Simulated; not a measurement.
# Rb_Zn in ZnO (P6_3mc), charge +1, part 2 of 2

Aim: the structure, spin and electronic states of Rb_Zn in ZnO (P6_3mc) with charge +1. The model is a cell of 72 host atoms with 1 Zn taken out and 1 Rb put in.

Plane-wave PAW DFT, r2SCAN; relaxation and single points of a defect supercell at fixed charge in a uniform background.

So far: The starting structure; Relaxing the atoms, r2SCAN.

**3. Single point**

Level of this step: plane-wave PAW DFT, r2SCAN; single point of a charged defect supercell on the structure relaxed with r2SCAN; PAW set soft_1.

Defect states can disperse in a cell of this size, so the energy is taken again at a 2×2×2 shifted mesh, on the relaxed structure. This run also reports how far each state near the gap is spread, and the spin density at the nuclei.

The sampling is now a 2×2×2 shifted mesh.

qp1_M2.point/input.yaml reads:

```yaml
crystal:
  checkpoint: "../qp1_M2.relax.run"
  host: checkpoint
total_charge: 1
basis:
  ecutwfc: 500
  xc_grid: 2
hamiltonian:
  xc: r2scan
  pseudopotentials: { kind: paw, paw: { folder: soft_1 } }
kpoints:
  mp_grid: { grid: [2, 2, 2], shift: [0.5, 0.5, 0.5] }
magnetization:
  spin_polarized: true
  initial_magnetization: 2
  spin_locking: { lock_magnetization: hard }
scf:
  occupations: { method: fermi_dirac, width: 0.01 }
  max_iter: 100
output:
  forces: true
  eigenvalues: true
  charged_corrections:
    epsilon: [5.3, 5.3, 5.34]
    static_epsilon: [10.07, 10.07, 10.93]
    defect_position: [0.444444, 0.555556, 0.500209]
  eigenstates: { localisation: true }
  populations: true
  efg: {}
  band_densities: [{ bands: [v1, v1] }, { bands: [c1, c1] }]
  write_density: true
  write_potential: true
  volumetric_format: npy
checkpoint:
  read: "../qp1_M2.relax.run"
  write: "../qp1_M2.point.run"
  compress: false
  write_wavefunctions: false
  write_every: 100000
```

The run is started by

```bash
$ dft run input.yaml --threads 4 --pin off --max-ram 15073MiB --backend cpu --events-out ev --progress --plain --runs-dir out
```

Numbers of over 12 decimals in the logs are rounded to 6 here.

The log of the run:

```text
[...]
crystal.checkpoint: the structure is that of <dir>, a `relax` run, at its step 9: its result, under r2scan at a charge of 1 e; 72 atoms read, 0 with a starting moment; crystal.structure_sha256 for this input is
Rb: output.efg is read without spin–orbit coupling, which moves field gradients at and beside such atoms by some per cent and up to a factor of two; PAW files take it under magnetization.noncollinear and magnetization.spin_orbit
[...]
Crystal: 72 atoms, lattice volume = 850.248 Å³
Basis set: ecut = 500 eV, 21561 PW (Γ), exchange–correlation on 144×144×160 points (8 copies of the dense FFT grid, shifted against one another)
Bands: 395, of which v1, the nominal top of the filled ones, is band 322 counted from 1 (321 counted from 0)
Symmetry: 1 space group operations
[...]
k-points: 4 of 8 (time reversal used)
[...]
Stability of the state it starts from, as read at its close in the collinear treatment: not read, because the mixer in use, unlike msr1, does not test its closes by its own steps (another_mixer); its run was given moments
Starting moments: Σ|m| = 2 μB on 72 of 72 sites; this step starts from the density that it was given
[...]
SCF iter   1: F=—  HF=-140173.202870 eV  |F-HF|=—  |Δ(HF+E_count)|=         —  Δρ=3.37e-3 (↑5.75e-4 ↓3.37e-3)  dr2=1.44e-1  dr2_τ=1.76e-3  dr2_m=2.39e-2  M=2.000 μB ∫|m|=2.393 μB  β_m=1.20  ethr=2.22e-5  ⟨swp⟩=4.0  Hψ=20989  notcnv=0
[...]
spin=Collinear: Kerker preconditioning applied to the charge; magnetization (m = ρ↑ − ρ↓) channel mixes plain (no charge-response kernel on spin).
SCF iter   2: F=—  HF=-140173.198713 eV  |F-HF|=—  |Δ(HF+E_count)|=   4.16e-3  Δρ=1.57e-3 (↑1.11e-3 ↓1.57e-3)  dr2=1.16e-1  dr2_τ=2.16e-4  dr2_m=9.40e-4  M=2.000 μB ∫|m|=2.389 μB  β_m=1.20  ethr=2.22e-5  ⟨swp⟩=2.0  Hψ=6184  notcnv=0  κ⁻¹=1.0e0(r=1)
[...]
SCF iter  23: F=-140173.200963 eV  HF=-140173.200963 eV  |F-HF|=3.72e-8  |Δ(HF+E_count)|=   7.28e-9  Δρ=1.00e-6 (↑8.48e-7 ↓1.00e-6)  dr2=5.30e-8  dr2_τ=1.93e-10  dr2_m=8.68e-10  M=2.000 μB ∫|m|=2.396 μB  ethr=1.31e-11  ⟨swp⟩=7.2  Hψ=17373  notcnv=0
SCF 1 converged in 23 iterations: F = -140173.200963 eV  dr2 = 5.30e-8
[...]
this state was not tested for a lower state beside it, because the mixer in use, unlike msr1, does not test its closes by its own steps (another_mixer; see scf.mixing.algorithm and scf.lower_state_search)
SCF converged after 23 iterations
Magnetization: 2.0000 μB (323.0000 up, 321.0000 down)
Absolute magnetization: 2.4067 μB (∫|ρ↑−ρ↓|, with the PAW one-centre terms)
[...]
Per-site moments (μB) at R_I (Å): [(0.00840922, 0.805804), (0.00914577, 0.804296), (0.025654, 0.809475), [... 69 left out ...]
Free energy (F): -140173.200963 eV
[...]
Internal energy: -140173.194774 eV  (E = F + TS)
E sigma→0 (E₀):  -140173.197869 eV
Entropy (-TS):   -0.006189 eV (-0.086 meV/atom)
Fermi energy:    6.916145 (↑ 8.042062, ↓ 6.902783) eV
[...]
--- Forces (eV/Å), atoms counted from 1 ---
  atom   1  Zn     0.01004860    -0.00048651     0.02213097
  atom   2  Zn     0.00883621     0.02637040    -0.00737963
  [... 3 atoms left out ...]
  atom   6  Zn    -0.03064329    -0.04846777    -0.00474278
  [... 4 atoms left out ...]
  atom  11  O      0.01876702     0.13001699    -0.02689898
  [... 18 atoms left out ...]
  atom  30  Zn    -0.00998974     0.03471919    -0.01675431
  [... 4 atoms left out ...]
  atom  35  O      0.06542614    -0.01913886    -0.00140156
  atom  36  O     -0.05647993     0.00755400     0.01360866
  [... 1 atom left out ...]
  atom  38  Rb    -0.02362318    -0.00893703    -0.03101995
  [... 1 atom left out ...]
  atom  40  O      0.00857767    -0.03592068     0.05194463
  [... 2 atoms left out ...]
  atom  43  O     -0.09652207    -0.03896016    -0.03306505
  [... 18 atoms left out ...]
  atom  62  Zn    -0.04049580    -0.00473370    -0.01533437
  [... 7 atoms left out ...]
  atom  70  Zn    -0.03290873     0.02504203    -0.02953087
  [... 2 atoms left out ...]
  max |Σ_I F_I| component: 9.48e-3 eV/Å
--- PAW observables at the nuclei: V_zz in 10²¹ V/m², potentials from the cell's mean, atoms counted from 1 ---
  [... 10 lines on atoms farther from the defect left out ...]
  atom   6  Zn V_zz =    -3.203341   η = 0.7407   by run symmetry: allowed
            electrostatic potential = -3945.723748 V   contact ρ = 169867.794862 e/Å³   contact ρ_s (e/Å³): all electrons -0.561579, valence -0.522214
  [... 8 lines on atoms farther from the defect left out ...]
  atom  11  O  V_zz =    -4.792364   η = 0.2056   by run symmetry: allowed
[...]
atom  30  Zn V_zz =    -2.737453   η = 0.4078   by run symmetry: allowed
[...]
atom  35  O  V_zz =    -4.205814   η = 0.0953   by run symmetry: allowed
[...]
atom  36  O  V_zz =    -2.385093   η = 0.0114   by run symmetry: allowed
[...]
atom  38  Rb V_zz =    -3.438591   η = 0.4432   by run symmetry: allowed
[...]
atom  40  O  V_zz =    -6.205690   η = 0.0567   by run symmetry: allowed
[...]
atom  43  O  V_zz =    -4.449660   η = 0.2432   by run symmetry: allowed
[...]
atom  62  Zn V_zz =    -2.768851   η = 0.3823   by run symmetry: allowed
[...]
atom  70  Zn V_zz =    -3.043340   η = 0.8396   by run symmetry: allowed
[...]
F Makov-Payne    = n/a  (the rows are of the electrons' constant alone; dft place-levels tells what screens the charge)
[...]
--- Band table (eV; the first three rows and the last of 8) ---
[...]
[... further k-points left out ...]
--- Löwdin populations: 72 sites ---
  site symbol       q [e]    m [muB]
     0     Zn     10.5060     0.0041
     1     Zn     10.5048     0.0047
  [... 3 atoms left out ...]
     5     Zn     10.4855     0.0151
  [... 4 atoms left out ...]
    10      O      7.2242     0.2057
  [... 18 atoms left out ...]
    29     Zn     10.4895     0.0125
  [... 4 atoms left out ...]
    34      O      7.2301     0.1953
    35      O      7.2537     0.0818
  [... 1 atom left out ...]
    37     Rb      8.2002     0.0082
  [... 1 atom left out ...]
    39      O      7.2908     0.0679
  [... 2 atoms left out ...]
    42      O      7.2176     0.2180
  [... 18 atoms left out ...]
    61     Zn     10.4888     0.0127
  [... 7 atoms left out ...]
    69     Zn     10.4849     0.0152
  [... 2 atoms left out ...]
  spilling = 0.009040 (of n_electrons = 644.000000)
--- Band densities, each state counted as filled ---
  window                                       electrons  max residual (eV)  cut levels
  bands: [v1, v1]                    1.000000 + 1.000000             3.8e-7           0
  bands: [c1, c1]                    1.000000 + 1.000000             1.7e-4           0
```

Elapsed: 13 min, on 4 threads of Arm Neoverse V1, shared host; peak memory 8.3 GiB; 51 min of CPU time.

Under r2SCAN at a 2×2×2 shifted mesh the largest force component on this structure is 0.13 eV/Å, so it isn't at rest in these settings.

States next to the filling edge at the first k-point, on the run's own zero (eigenstates.tsv). The participation number counts the atoms that a state is spread over, of 72; bands count from 0.

```tsv
spin	band	energy (eV)	occupation	participation	largest share on	share
down	315	6.623	1.00	58.4	O44	0.03
down	316	6.649	1.00	42.3	O40	0.08
down	317	6.697	1.00	45.6	O40	0.05
down	318	6.715	1.00	38.5	O11	0.09
down	319	6.790	1.00	42.9	O40	0.08
down	320	6.833	1.00	33.2	O35	0.09
down	321	6.913	0.26	18.6	O43	0.14
down	322	6.982	0.00	16.2	O35	0.15
down	323	9.782	0.00	69.3	O24	0.02
down	324	10.597	0.00	57.9	Zn29	0.03
down	325	10.751	0.00	58.5	Zn13	0.03
up	317	6.574	1.00	48.6	O43	0.05
up	318	6.607	1.00	34.7	O40	0.11
up	319	6.636	1.00	41.6	O40	0.08
up	320	6.647	1.00	20.7	O40	0.17
up	321	6.736	1.00	60.6	O15	0.03
up	322	6.812	1.00	56.1	O39	0.04
up	323	9.745	0.00	69.4	O24	0.02
up	324	10.564	0.00	58.0	Zn29	0.03
up	325	10.712	0.00	58.7	Zn13	0.03
up	326	10.913	0.00	67.1	O20	0.02
up	327	11.500	0.00	57.1	O32	0.03
```

Valence electrons by atom (Löwdin), nearest atoms first, with the excess over far atoms of the same element, which can also hold differences between inequivalent host sites (the log counts sites from 0):

```tsv
atom	distance from the centre (Å)	electrons	excess
Rb38	0.17	8.200	-
O35	2.38	7.230	-0.066
O43	2.47	7.218	-0.078
O11	2.49	7.224	-0.072
O40	2.70	7.291	-0.005
Zn62	3.25	10.489	-0.018
O36	3.25	7.254	-0.042
Zn30	3.26	10.489	-0.017
```

The largest moments in the atoms' spheres: O43 0.18, O11 0.17, O35 0.17, O51 0.12, O59 0.09, O27 0.09 μB.

Isotropic hyperfine couplings from the contact spin densities (Fermi contact term with core polarisation, no dipolar part), the largest:

```tsv
atom	isotope	distance from the centre (Å)	contact spin density (e/Å³)	A (MHz)
Zn70	67Zn	3.27	-0.571	-11.9
Zn6	67Zn	3.28	-0.562	-11.7
O43	17O	2.47	0.245	-11.0
O11	17O	2.49	0.232	-10.4
Zn62	67Zn	3.25	-0.468	-9.7
Zn30	67Zn	3.26	-0.465	-9.7
O35	17O	2.38	0.214	-9.6
Zn46	67Zn	3.29	-0.452	-9.4
Zn14	67Zn	3.29	-0.442	-9.2
Zn33	67Zn	3.32	-0.398	-8.3
```

Spin density in the ac plane at fractional y = 0.556, through the centre, with atoms of Zn and O and Rb within 0.45 Å of it.

Ten even steps from '0' (0.00 e/Å³) to '9' (0.10 e/Å³), each cell a mean:
```
001100000002300000000100000
000000000000000000000000000
000000000000000000000000000
000000000000000000000000000
000000000015610000000000000
000000000006920000000000000
001110000004720000001100000
001210000000100000001210000
000000000000000000000000000
000000000000000000000000000
000000000000000000000000000
005610000000000000005820000
003300000000000000002410000
000000000000000000000000000
000000000000000000000000000
000000000000000000000000000
000000000000000000000000000
000000000000000000000000000
012210000014530000002220000
014420000028951000014430000
000100000001110000001100000
000000000000000000000000000
000000000000000000000000000
002200000001200000001310000
```
Columns run along a (9.7 Å), rows up along c (10.4 Å). Atoms in or near the plane, at fractional coordinates: Zn at (0.11, 0.00), O at (0.11, 0.19), Zn at (0.10, 0.50), O at (0.11, 0.69), Zn at (0.44, 0.99), O at (0.44, 0.19), Rb at (0.44, 0.52), O at (0.44, 0.76), Zn at (0.78, 0.00), O at (0.78, 0.19), Zn at (0.78, 0.50), O at (0.78, 0.69).

Valence density in the ac plane at fractional y = 0.556, through the centre, with atoms of Zn and O and Rb within 0.45 Å of it. It is the smooth field of the valence electrons, not physical close to the nuclei.

Ten steps, logarithmic in the rise over the least value, from '0' (0 e/Å³) to '9' (30 e/Å³), each cell a mean:
```
147851111138962111136862111
112311111114431111112321111
000000000001110000000000010
000000000012210000000000000
000000000124542100000000000
112321111136652111112321111
135642100135542101135642111
136652100012210000146652100
024431000001100000124431000
012210000123321000012210000
025531000234442000024531000
159962000243343100148962100
148851000234432000137852111
113321000012221000112321111
000000000000000000000000010
000000000000000000000000000
000000000000000000000000000
112221111112321111112321111
135642111135642111135642111
146652100136652100136653100
124431000024431000024431000
012210000012210000012211000
025531000013321000024531000
159962100138862100138973100
```
Columns run along a (9.7 Å), rows up along c (10.4 Å). Atoms in or near the plane, at fractional coordinates: Zn at (0.11, 0.00), O at (0.11, 0.19), Zn at (0.10, 0.50), O at (0.11, 0.69), Zn at (0.44, 0.99), O at (0.44, 0.19), Rb at (0.44, 0.52), O at (0.44, 0.76), Zn at (0.78, 0.00), O at (0.78, 0.19), Zn at (0.78, 0.50), O at (0.78, 0.69).

Electrostatic potential energy in the ac plane at fractional y = 0.556, through the centre, with atoms of Zn and O and Rb within 0.45 Å of it. With pseudopotentials it is smooth inside the atoms' cores, unlike the true potential.

Ten even steps from '_' (-56 eV) to '@' (12 eV), each cell a mean:
```
%%==..__--##@@@@@@%%==____::**@@@@@@@@++..__::**@@@@@@
@@%%**++##@@@@@@@@@@##====++%%@@@@@@@@%%**++##%%@@@@@@
@@@@@@@@@@@@@@@@@@@@@@@@%%@@@@@@@@@@@@@@@@@@@@@@@@@@@@
@@@@@@@@@@@@@@@@@@@@@@@@@@@@@@@@@@@@@@@@@@@@@@@@@@@@@@
@@@@@@@@@@@@@@@@@@@@%%++++##@@@@@@@@@@@@@@@@@@@@@@@@@@
@@@@@@%%@@@@@@%%@@@@##--::==%%@@%%%%@@@@%%%%@@@@@@%%%%
@@%%==--++@@@@@@@@@@%%++==**@@@@@@@@@@##==--**@@@@%%%%
@@##--::==%%@@@@@@@@@@@@@@@@@@@@@@@@@@##--::++@@@@@@@@
@@@@**++##@@@@@@@@@@@@@@@@@@@@@@@@@@@@@@**++%%@@@@@@@@
@@@@%%%%@@@@@@@@@@@@%%****##@@@@@@@@@@@@%%%%@@@@@@@@@@
@@**----++%%@@@@@@%%--____::##@@@@@@@@##==--++%%@@@@@@
%%--____::##@@@@@@##..______**@@@@@@%%==____..**@@@@@@
%%==..__--##@@@@@@%%==..__--##@@@@@@%%++..__::**@@@@@@
@@##++++##@@@@@@@@@@%%####%%@@@@@@@@@@%%**++##@@@@@@@@
@@@@@@@@@@@@@@@@@@@@@@@@@@@@@@@@@@@@@@@@@@@@@@@@@@@@@@
@@@@@@@@@@@@@@@@@@@@@@@@@@@@@@@@@@@@@@@@@@@@@@@@@@@@@@
@@@@@@@@@@@@@@@@@@@@@@@@@@@@@@@@@@@@@@@@@@@@@@@@@@@@@@
@@@@%%%%@@@@@@%%%%@@@@%%%%@@@@@@%%%%@@@@@@%%@@@@@@%%%%
@@##====**@@@@%%%%@@%%====**@@@@%%%%@@%%++--++%%@@%%%%
@@**--::++@@@@@@@@@@##--::==%%@@@@@@@@##--::==%%@@@@@@
@@%%**++##@@@@@@@@@@@@****##@@@@@@@@@@@@**++##@@@@@@@@
@@@@%%%%@@@@@@@@@@@@@@@@@@@@@@@@@@@@@@@@%%%%%%@@@@@@@@
@@**----++%%@@@@@@@@##++==**%%@@@@@@@@##==::==##@@@@@@
%%--____::##@@@@@@%%==____::**@@@@@@%%==____..++@@@@@@
```
Columns run along a (9.7 Å; values clipped at the 3rd and 97th percentile), rows up along c (10.4 Å). Atoms in or near the plane, at fractional coordinates: Zn at (0.11, 0.00), O at (0.11, 0.19), Zn at (0.10, 0.50), O at (0.11, 0.69), Zn at (0.44, 0.99), O at (0.44, 0.19), Rb at (0.44, 0.52), O at (0.44, 0.76), Zn at (0.78, 0.00), O at (0.78, 0.19), Zn at (0.78, 0.50), O at (0.78, 0.69).

From the caveats of place-levels on the r2SCAN run of this state at a 2×2×2 shifted mesh, each cut to its opening words:

- charge +1 (2 μB): it parts from the run at its places by a charge that spreads by about 2.6 Å along one vector (1.5 Å or more is wide), by its potential at epsilon [5.3, 5.3, [...]
- charge +1 (2 μB): its displacements don't fall off away from the defect: farther atoms stand 0.044 Å off the host's places
- charge +1 (2 μB): its moments are held at its close (magnetization.spin_locking), by a field of 0.010 eV a Bohr magneton, and its energy and levels are of the state that this [...]
- charge +1 (2 μB): flagged: stability check not made

**4. Results**

* charge: +1
* total moment: 2.00 μB, locked in the input
* energy gained in the first finished relaxation of this state as set up: 6.81 eV, from the randomly displaced start
* largest displacement from the ideal sites: 0.73 Å
* neighbours of Rb38: O 2.50, O 2.51, O 2.51, O 2.54, Zn 3.21, Zn 3.22, Zn 3.24, Zn 3.24, Zn 3.27, Zn 3.28 Å
* move of Rb38 off its site: 0.17 Å
* states at the filling edge: filled in part
* largest moment in an atom's sphere: 0.18 μB on O43; 1 other comes within a tenth of that

In words: At charge +1 the cell relaxes by 6.81 eV from its start (a figure that depends in part on that start) in its first finished relaxation; after the last one (r2SCAN) atoms stand up to 0.73 Å from the ideal sites. place-levels (r2SCAN) holds charge +1 at 0 μB (lowest) and 2 μB (0.02 eV over the lowest), and puts (+1/0) at -0.01 eV (with band filling) above the valence top, with a gap of 1.23 eV. The energy fell by 6.813 eV from the randomly displaced start; against the sites as typed, O40 ends farthest off, by 0.73 Å, once the mean shift is taken out. Under r2SCAN at a 2×2×2 shifted mesh, some levels at the filling edge are filled in part, under a smearing of 0.01 eV. Under r2SCAN the spin or a carrier reads as spread out; as far as it is, those hyperfine couplings shrink as the cell grows and aren't those of a centre alone. Keep in mind: r2SCAN makes the gap too small and tends to spread out bound carriers; force components of up to 0.13 eV/Å remain in a run at the final settings.

[Logs are printed without paths, hosts, clocks, repeated set-up lines and the standing remarks that a program may print on its own settings, such as how far it seeks lower states.]

[Hosts, paths, dates, database ids (printed as entryN), source tags and the programs' standing remarks are cut or masked in the printed files.]

[A defect's name tells the site on which it was built; relaxed atoms can leave that site.]

[For some hosts the program warned that the k-mesh of the response run may be too coarse for force constants and the static dielectric constant; such warnings are not shown here.]
